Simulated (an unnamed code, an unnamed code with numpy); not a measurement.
# Electron–phonon renormalisation of the gap of BAs, part 5 of 5

Aim: by how much do lattice vibrations shift the gap of BAs at 0 K and on heating?

unnamed code; DFT LDA, scalar-relativistic, plane waves, PAW.

So far, gap on the ground-state mesh (eV): step 2 (the cell as tabulated) 1.13; step 6 (frozen phonon, amplitude 0.15743 amu½ Å) 0.747; step 9 (phonons, k-mesh 10×10×10, q mesh 2×2×2) 1.13; step 17 (another volume, V/V0 0.985) 1.12; step 20 (another volume, V/V0 1.015) 1.15.

**21. Band edges at this volume, V/V0 1.015**

The input, input.yaml:

```yaml
crystal:
  lattice:
    - [0.0, 2.4003832802, 2.4003832802]
    - [2.4003832802, 0.0, 2.4003832802]
    - [2.4003832802, 2.4003832802, 0.0]
  atoms:
    - { symbol: B, position: [0.0, 0.0, 0.0] }
    - { symbol: As, position: [0.75, 0.75, 0.75] }
kpoints:
  mp_grid: { grid: [12, 12, 12] }
hamiltonian:
  xc: lda
scf:
  occupations: { method: gaussian, width: 0.01 }
  n_extra_bands: 8
output:
  eigenvalues: true
  eigenstates: { kpoints: [[0.0, 0.0, 0.0], [0.0, 0.400289041, 0.400289041]] }
checkpoint:
  read: start.run
  write: ck
  compress: false
  write_wavefunctions: false
  write_every: 100000
```

The run is started by

```sh
$ dft run input.yaml --threads 8 --pin off --max-ram 16384MiB --backend cpu --events-out ev --progress --plain --runs-dir out
```

Numbers of over 12 decimals in the logs are rounded to 6 here.

What it wrote:

```text
[...]
Crystal: 2 atoms, lattice volume = 27.661 Å³
Basis set: ecut = 420 eV, 537 PW (Γ)
Bands: 17, of which v1, the nominal top of the filled ones, is band 9 counted from 1 (8 counted from 0)
Symmetry: 24 space group operations
[...]
k-points: 72 of 1728 (time reversal used)
[...]
--- Band table (eV; the first three rows and the last of 72) ---
  k-point 0: bands = [... 5 lower, -4.6523, 10.6053, 10.6053, 10.6053, 13.8398, 13.8398, 13.8398, 15.0636, ... 4 higher]
  k-point 1: bands = [... 5 lower, -4.5401, 9.5769, 10.3910, 10.3910, 13.9480, 14.1218, 14.1218, 15.7228, ... 4 higher]
  k-point 2: bands = [... 5 lower, -4.2076, 7.6823, 9.9368, 9.9368, 13.7977, 14.7106, 14.7106, 17.0694, ... 4 higher]
  k-point 71: bands = [... 5 lower, -0.4616, 2.7484, 5.1985, 5.4919, 15.7995, 16.3771, 17.2784, 17.5601, ... 4 higher]
[key lines of the parts left out:]
SCF converged after 6 iterations
Free energy (F): -4923.507051 eV
Fermi energy:    11.179831 eV
```

Elapsed: 1.1 s, on 8 threads of Intel Xeon at 2.70GHz, shared host; peak memory 0.39 GiB.

From the run's Fermi level; bands 1 to 9 are filled. Levels at the listed points:

| k1 | k2 | k3 | band 7 (eV) | band 8 (eV) | band 9 (eV) | band 10 (eV) | band 11 (eV) | band 12 (eV) |
| --- | --- | --- | --- | --- | --- | --- | --- | --- |
| 0 | 0 | 0 | -0.5745 | -0.5745 | -0.5745 | 2.66 | 2.66 | 2.66 |
| 0 | 0.4003 | 0.4003 | -7.774 | -4.361 | -4.361 | 0.5678 | 1.633 | 9.612 |

**22. Phonons, k-mesh 12×12×12, q mesh 3×3×3 (run 3)**

input.yaml, the sections that differ from step 21:

```yaml
scf:
  occupations: { method: fixed }
output:
  eigenvalues: true
phonons:
  method: dfpt
  qmesh: [3, 3, 3]
  temperatures: { t_max: 1000, t_step: 50 }
  qpath:
    path:
      - [[0.0, 0.0, 0.0], [-0.5, -0.5, 0.0], [-0.375, -0.375, 0.25]]
      - [[-0.375, 0.0, 0.375], [0.0, 0.0, 0.0], [0.0, 0.0, 0.5], [-0.5, -0.25, 0.25], [-0.5, -0.5, 0.0]]
    npoints: 10
# crystal, kpoints, hamiltonian: as in step 21
# checkpoint: removed
```

What it wrote:

```text
[...]
Crystal: 2 atoms, lattice volume = 27.661 Å³
Basis set: ecut = 420 eV, 537 PW (Γ), exchange–correlation on 48×48×48 points (8 copies of the dense FFT grid, shifted against one another)
Bands: 13, of which v1, the nominal top of the filled ones, is band 9 counted from 1 (8 counted from 0)
Symmetry: 24 space group operations
k-points: 72 of 1728 (time reversal used)
[...]
optical modes at Γ + LO–TO along q̂ = [0.0000, 1.0000, 0.0000]:
      ω (cm⁻¹)  modes    IR ((D/Å)²/amu)
        669.90      2             0.8417
        672.36      1             0.4209
  optical modes at Γ + LO–TO along q̂ = [0.0000, 0.0000, 1.0000]:
      ω (cm⁻¹)  modes    IR ((D/Å)²/amu)
        669.90      2             0.8417
        672.36      1             0.4209
--- Phonons (arbitrary-q DFPT): 4 irreducible q on the 3×3×3 mesh ---
[...]
interpolated dispersion: 63 rows × 6 modes
[...]
[key lines of the parts left out:]
SCF converged after 8 iterations
Free energy (F): -4923.507052 eV
Fermi energy:    10.605307 eV
```

Run time: 49 s. Hardware: 8 threads; peak memory 1.2 GiB.

**23. Thermal expansion and the gap**

Mode Grüneisen parameters and the bulk modulus give the expansion, and the volume potential turns it into a shift of the gap.

This step: DFT LDA, scalar-relativistic, plane waves, PAW (unnamed code with numpy post-processing).

Numbers from this step:

- bulk modulus: 130.9 GPa
- mean Grüneisen: 0.924
- volume deformation potential of the gap: 0.866 eV

Modes matched by rank; isotropic. Lattice part, by row:

| T (K) | dV/V from the static cell (%) | volume expansion (1e-6/K) | gap shift (meV) |
| --- | --- | --- | --- |
| 0 | 0.8 | - | 6.9 |
| 100 | 0.81 | 3.12 | 7 |
| 200 | 0.867 | 8.45 | 7.5 |
| 300 | 0.976 | 13 | 8.5 |
| 400 | 1.122 | 15.9 | 9.7 |
| 600 | 1.471 | 18.6 | 12.7 |
| 800 | 1.857 | 19.8 | 16.1 |

**24. Outcome**

* zero-point shift from zone-centre modes alone: -52 meV
* gap shift at 0 K, 2×2×2 cells (16 atoms): -79 meV ± 3
* gap shift at 0 K, 3×3×3 cells (54 atoms): -92 meV ± 3
* gap shift at 300 K, 3×3×3 cells (54 atoms): -103 meV ± 5
* gap shift at 600 K, 3×3×3 cells (54 atoms): -147 meV ± 8
* shift by zero-point expansion: 7 meV
* further shift by expansion from 0 to 300 K: 2 meV

Zero-point motion shifts the gap of BAs by about -92 meV in a supercell of 54 atoms. From 0 to 600 K the vibrations narrow the gap by 55 meV at fixed cell. The zero-point shift moves from -79 to -92 meV between the smallest and the largest supercell, so size matters more than the noise. The method is adiabatic and samples the harmonic distribution with a few configurations. The expansion comes from force constants on a 3×3×3 mesh. Among zone-centre modes the one at 680 cm⁻¹ moves the gap most. Zone-centre modes alone weigh one wavevector as if it stood for the whole zone. Spin–orbit coupling is left out, which can shift and split bands of the heavier elements. The cell is held at the given size, where this functional leaves a pressure of -3.9 GPa; gaps, masses and elastic constants belong to that cell.

Calculation against experiment:

| quantity | measured | LDA | LDA, the unnamed code with numpy |
| --- | --- | --- | --- |
| band gap (least gap) (eV) | 1.82 | 1.13 (-0.69 eV) | - |
| bulk modulus (GPa) | 148 | - | 131 (-11.6 %) |

Measured values from arxiv:1911.11281 (2019).

Verdict: The band gap is off by -0.69 eV: a clear miss. Local and semilocal functionals usually give gaps below the measured ones. An optical gap can lie under the band gap by the exciton's binding. Zero-point and thermal motion shift the measured gap. The bulk modulus is off by -11.6 %: fair agreement. The grades are ours: good and fair within 5 and 12 % for the bulk modulus. For bulk modulus the calculation has a static lattice, without zero-point motion or thermal motion. No cell relaxation is part of this session.

[Launcher and loader lines and one remark on files are left out of these logs.]

[Logs are printed without paths, hosts, clocks, repeated set-up lines and the standing remarks that a program may print on its own settings, such as how far it seeks lower states.]

[Hosts, paths, dates, database ids (printed as entryN), source tags and the programs' standing remarks are cut or masked in the printed files.]
